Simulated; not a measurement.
# Cs_Al (+1) in a 54-atom cell of AlN (F-43m), part 2 of 2

Wanted: the geometry of Cs_Al at charge +1 in AlN (F-43m), and the states that it brings. We take a cell of 54 host atoms with 1 Al taken out and 1 Cs put in.

Plane-wave PAW DFT, r2SCAN; relaxation and single points of a defect supercell at fixed charge in a uniform background.

So far: Starting point; Geometry, r2SCAN.

## Step 3: Levels and charges at this geometry

Level of this step: plane-wave PAW DFT, r2SCAN; single point of a charged defect supercell on the structure relaxed with r2SCAN; PAW set soft_1.

The relaxed structure is kept and the sampling changed to a 2×2×2 shifted mesh. This run also reports how far each state near the gap is spread, and the spin density at the nuclei.

The sampling is now a 2×2×2 shifted mesh.

File qp1_M3.point/input.yaml:

```yaml
crystal:
  checkpoint: "../qp1_M3.relax.run"
  host: checkpoint
total_charge: 1
basis:
  ecutwfc: 500
  xc_grid: 2
hamiltonian:
  xc: r2scan
  pseudopotentials: { kind: paw, paw: { folder: soft_1 } }
kpoints:
  mp_grid: { grid: [2, 2, 2], shift: [0.5, 0.5, 0.5] }
magnetization:
  spin_polarized: true
  initial_magnetization: 3
  spin_locking: { lock_magnetization: hard }
scf:
  occupations: { method: fermi_dirac, width: 0.01 }
  max_iter: 60
output:
  forces: true
  eigenvalues: true
  charged_corrections:
    epsilon: 4.64
    static_epsilon: 8.51
    defect_position: [0.333333, 0.666667, 0.666667]
  eigenstates: { localisation: true }
  populations: true
  efg: {}
checkpoint:
  read: "../qp1_M3.relax.run"
  write: "../qp1_M3.point.run"
  compress: false
  write_wavefunctions: false
  write_every: 100000
```

Run with:

```sh
$ dft run input.yaml --threads 4 --pin off --max-ram 7536MiB --backend cpu --events-out ev --progress --plain --runs-dir out
```

Numbers of over 12 decimals in the logs are rounded to 6 here.

Log:

```text
[...]
crystal.checkpoint: the structure is that of <dir>, a `relax` run, at its step 8: its result, under r2scan at a charge of 1 e; 54 atoms read, 0 with a starting moment; crystal.structure_sha256 for this input is
Cs: output.efg is read without spin–orbit coupling, which moves field gradients at and beside such atoms by some per cent and up to a factor of two; PAW files take it under magnetization.noncollinear and magnetization.spin_orbit
[...]
Crystal: 54 atoms, lattice volume = 563.102 Å³
Basis set: ecut = 500 eV, 14331 PW (Γ), exchange–correlation on 144×144×144 points (8 copies of the dense FFT grid, shifted against one another)
Bands: 166, of which v1, the nominal top of the filled ones, is band 111 counted from 1 (110 counted from 0)
Symmetry: 1 space group operations
[...]
k-points: 4 of 8 (time reversal used)
[...]
Stability of the state it starts from, as read at its close in the collinear treatment: not read, because the mixer in use, unlike msr1, does not test its closes by its own steps (another_mixer); its run was given moments
Starting moments: Σ|m| = 3 μB on 54 of 54 sites; this step starts from the density that it was given
[...]
SCF iter  11: F=-30209.445530 eV  HF=-30209.445530 eV  |F-HF|=1.08e-8  |Δ(HF+E_count)|=   9.10e-8  Δρ=2.95e-6 (↑2.09e-6 ↓2.95e-6)  dr2=9.21e-8  dr2_τ=1.19e-9  dr2_m=4.31e-9  M=3.000 μB ∫|m|=3.294 μB  ethr=4.52e-11  ⟨swp⟩=13.6  Hψ=7108  notcnv=0
SCF 1 converged in 11 iterations: F = -30209.445530 eV  dr2 = 9.21e-8
[...]
this state was not tested for a lower state beside it, because the mixer in use, unlike msr1, does not test its closes by its own steps (another_mixer; see scf.mixing.algorithm and scf.lower_state_search)
SCF converged after 11 iterations
Magnetization: 3.0000 μB (112.0000 up, 109.0000 down)
Absolute magnetization: 3.2951 μB (∫|ρ↑−ρ↓|, with the PAW one-centre terms)
[...]
Per-site moments (μB) at R_I (Å): [(1.2763182357529321e-5, 0.778860), (-0.000804149, 0.779637), (3.0905779042937436e-5, 0.779595), [... 51 left out ...]
Free energy (F): -30209.445530 eV
[...]
Internal energy: -30209.445530 eV  (E = F + TS)
E sigma→0 (E₀):  -30209.445530 eV
Fermi energy:    8.881097 (↑ 9.851937, ↓ 8.881097) eV
[...]
--- Forces (eV/Å), atoms counted from 1 ---
  atom   1  Al     0.00876482     0.06745882     0.06629266
  atom   2  N     -0.02374639    -0.03447505    -0.03378834
  [... 10 atoms left out ...]
  atom  13  Al     0.03499313     0.17336123     0.05199694
  [... 4 atoms left out ...]
  atom  18  N     -0.15349221    -0.14254582    -0.14161442
  [... 4 atoms left out ...]
  atom  23  Al    -0.06650125     0.21357711    -0.06625091
  [... 1 atom left out ...]
  atom  25  Al     0.17731952     0.03212507     0.05464174
  [... 4 atoms left out ...]
  atom  30  N     -0.14372153    -0.15467974    -0.14163479
  atom  31  Al    -0.06755542    -0.06478530     0.21204670
  [... 2 atoms left out ...]
  atom  34  N     -0.14409869    -0.14257089    -0.15491099
  atom  35  Cs     0.32643233     0.33318225     0.32407858
  atom  36  N     -0.08709540    -0.08615454    -0.08745739
  [... 16 atoms left out ...]
  atom  53  Al     0.21466048    -0.06419342    -0.06678745
  [... 1 atom left out ...]
  max |Σ_I F_I| component: 2.41e-2 eV/Å
--- PAW observables at the nuclei: V_zz in 10²¹ V/m², potentials from the cell's mean, atoms counted from 1 ---
  [... 24 lines on atoms farther from the defect left out ...]
  atom  13  Al V_zz =    -1.565991   η = 0.2480   by run symmetry: allowed
            electrostatic potential = -1231.817077 V   contact ρ = 10108.359037 e/Å³   contact ρ_s (e/Å³): all electrons -0.083662, valence -0.080734
  [... 8 lines on atoms farther from the defect left out ...]
  atom  18  N  V_zz =    +4.383252   η = 0.0447   by run symmetry: allowed
[...]
atom  23  Al V_zz =    -1.404588   η = 0.8385   by run symmetry: allowed
[...]
atom  25  Al V_zz =    -1.563487   η = 0.2386   by run symmetry: allowed
[...]
atom  30  N  V_zz =    +4.368647   η = 0.0450   by run symmetry: allowed
[...]
atom  31  Al V_zz =    -1.406012   η = 0.8363   by run symmetry: allowed
[...]
atom  34  N  V_zz =    +4.364293   η = 0.0449   by run symmetry: allowed
[...]
atom  35  Cs V_zz =    -0.963493   η = 0.0444   by run symmetry: allowed
[...]
atom  36  N  V_zz =    +6.004733   η = 0.0002   by run symmetry: allowed
[...]
atom  53  Al V_zz =    -1.404872   η = 0.8403   by run symmetry: allowed
[...]
--- Charged-cell corrections in eV (Makov–Payne, q = +1.000 e, ε = 4.640 of the electrons, 8.510 with the ions) ---
[...]
E_corr1          = +0.542727  (monopole, q²α_M/2εL)
  F Makov-Payne    = n/a  (the rows are of the electrons' constant alone; dft place-levels tells what screens the charge)
[...]
--- Band table (eV; the first three rows and the last of 8) ---
[...]
[... further k-points left out ...]
--- Löwdin populations: 54 sites ---
  site symbol       q [e]    m [muB]
     0     Al      1.8715     0.0003
     1      N      6.0367    -0.0011
  [... 10 atoms left out ...]
    12     Al      1.9063    -0.0163
  [... 4 atoms left out ...]
    17      N      5.9381     0.5945
  [... 4 atoms left out ...]
    22     Al      1.9040    -0.0167
  [... 1 atom left out ...]
    24     Al      1.9063    -0.0163
  [... 4 atoms left out ...]
    29      N      5.9386     0.5933
    30     Al      1.9040    -0.0167
  [... 2 atoms left out ...]
    33      N      5.9388     0.5932
    34     Cs      7.4779     0.2190
    35      N      5.8855     0.6782
  [... 16 atoms left out ...]
    52     Al      1.9040    -0.0167
  [... 1 atom left out ...]
  spilling = 0.008607 (of n_electrons = 221.000000)
```

Run time: 2.1 min. Hardware: 4 threads of Arm Neoverse V1, shared host; peak memory 3 GiB; 8 min of CPU time.

Under r2SCAN at a 2×2×2 shifted mesh the largest force component on this structure is 0.33 eV/Å, so it isn't at rest in these settings.

States next to the filling edge at the first k-point, on the run's own zero (eigenstates.tsv). The participation number counts the atoms that a state is spread over, of 54; bands count from 0.

```csv
spin,band,energy (eV),occupation,participation,largest share on,share
down,103,6.925,1.00,24.9,N24,0.08
down,104,6.925,1.00,24.9,N40,0.07
down,105,6.953,1.00,13.7,N42,0.13
down,106,7.044,1.00,28.8,N24,0.09
down,107,7.044,1.00,28.8,N32,0.08
down,108,8.160,1.00,6.4,N34,0.22
down,109,9.241,0.00,3.2,N36,0.54
down,110,9.357,0.00,5.1,N30,0.37
down,111,9.361,0.00,5.1,N18,0.34
down,112,12.267,0.00,47.2,Al9,0.04
down,113,12.400,0.00,44.5,Al9,0.04
up,106,6.780,1.00,29.2,N32,0.07
up,107,6.962,1.00,26.8,N44,0.07
up,108,6.962,1.00,26.8,N40,0.08
up,109,7.381,1.00,4.7,N36,0.43
up,110,7.745,1.00,6.2,N30,0.31
up,111,7.747,1.00,6.2,N34,0.32
up,112,12.225,0.00,47.6,Al9,0.04
up,113,12.376,0.00,45.0,Al9,0.04
up,114,12.376,0.00,45.0,Al9,0.04
up,115,12.419,0.00,49.8,Cs35,0.04
up,116,13.047,0.00,43.2,Al11,0.04
```

Under r2SCAN at the first k-point of a 2×2×2 shifted mesh, the highest filled state is spin down, spread over 6 of 54 atoms, and the lowest empty one, 1.08 eV above it, is spin down, spread over 3 of 54 atoms.

Löwdin populations of the atoms near the centre, and their excess over far atoms of the same element, which can also hold differences between inequivalent host sites (the log counts sites from 0):

```csv
atom,distance from the centre (Å),electrons,excess
Cs35,0.09,7.478,-
N36,2.34,5.885,-0.152
N18,2.39,5.938,-0.100
N30,2.39,5.939,-0.099
N34,2.39,5.939,-0.099
Al31,3.16,1.904,0.036
Al23,3.16,1.904,0.036
Al53,3.16,1.904,0.036
```

The largest moments in the atoms' spheres: N36 0.48, N18 0.42, N30 0.42, N34 0.42, Cs35 0.18, N50 0.07 μB.

Contact couplings A = (2/3) μ0 ge μB gN μN ρs / (2S h), for each element's most abundant magnetic isotope:

```csv
atom,isotope,distance from the centre (Å),contact spin density (e/Å³),A (MHz)
Cs35,133Cs,0.09,11.7,340.6
N36,14N,2.34,0.661,10.5
N18,14N,2.39,0.584,9.3
N34,14N,2.39,0.582,9.3
N30,14N,2.39,0.582,9.3
Al31,27Al,3.16,-0.106,-6.1
Al23,27Al,3.16,-0.106,-6.1
Al53,27Al,3.16,-0.106,-6.1
Al13,27Al,3.17,-0.0837,-4.8
Al5,27Al,3.17,-0.0836,-4.8
```

From the caveats of place-levels on the r2SCAN run of this state at a 2×2×2 shifted mesh, each cut to its opening words:

- charge +1 (3 μB): its alignment with the host at atomic sites is doubtful: the mean over the far sites moves by +0.1666 eV from their farther parts to their nearer, more than [...]
- charge +1 (3 μB): the host's ions (past the first shell or, of a walk that freed a part, those that it held) aren't shown at rest: they stand up to 0.087 Å off their sites, 3.16 [...]
- charge +1 (3 μB): flagged: stability check not made

## Step 4: What came out

```yaml
charge: +1
total_moment: 3.00 μB, locked in the input
energy_gained_in_the_first_finished_relaxation_of_this_state_as_set_up: 9.16 eV, from the randomly displaced start
largest_displacement_from_the_ideal_sites: 0.50 Å
neighbours_of_cs35: N 2.36, N 2.36, N 2.36, N 2.43, Al 3.10, Al 3.10, Al 3.10 Å
correction_by_place_levels_image_charge_and_alignment_r2scan: 0.72 eV
move_of_cs35_off_its_site: 0.09 Å
highest_filled_state_at_the_first_k_point: spin down, spread over 6 of 54 atoms
lowest_empty_state_at_the_first_k_point: 1.08 eV above it, spin down, spread over 3 of 54 atoms
largest_moment_in_an_atom_s_sphere: 0.48 μB on N36
```

What this shows: At charge +1 the cell relaxes by 9.16 eV from its start (a figure that depends in part on that start) in its first finished relaxation; after the last one (r2SCAN) atoms stand up to 0.50 Å from the ideal sites; at the first k-point the highest filled state is spread over 6 of 54 atoms and the lowest empty one lies 1.08 eV above it. place-levels (r2SCAN) holds charge +1 at 3 μB (lowest) and 1 μB (0.30 eV over the lowest), and puts (+1/0) at 1.50 eV above the valence top, with a gap of 3.92 eV. The energy fell by 9.163 eV from the randomly displaced start; against the sites as typed, N18 ends farthest off, by 0.50 Å, once the mean shift is taken out. Against a neutral run at the same places, place-levels reads the difference in charge as narrow (0.96 Å where it is widest against the cell, wide from 1.31 Å); the carrier so read can be that of either run. Limits: r2SCAN makes the gap too small and tends to spread out bound carriers; spin–orbit coupling, which can matter with heavy atoms, is left out; force components of up to 0.33 eV/Å remain in a run at the final settings.

[Logs are printed without paths, hosts, clocks, repeated set-up lines and the standing remarks that a program may print on its own settings, such as how far it seeks lower states.]

[Hosts, paths, dates, database ids (printed as entryN), source tags and the programs' standing remarks are cut or masked in the printed files.]

[A defect's name tells the site on which it was built; relaxed atoms can leave that site.]

[For some hosts the program warned that the k-mesh of the response run may be too coarse for force constants and the static dielectric constant; such warnings are not shown here.]
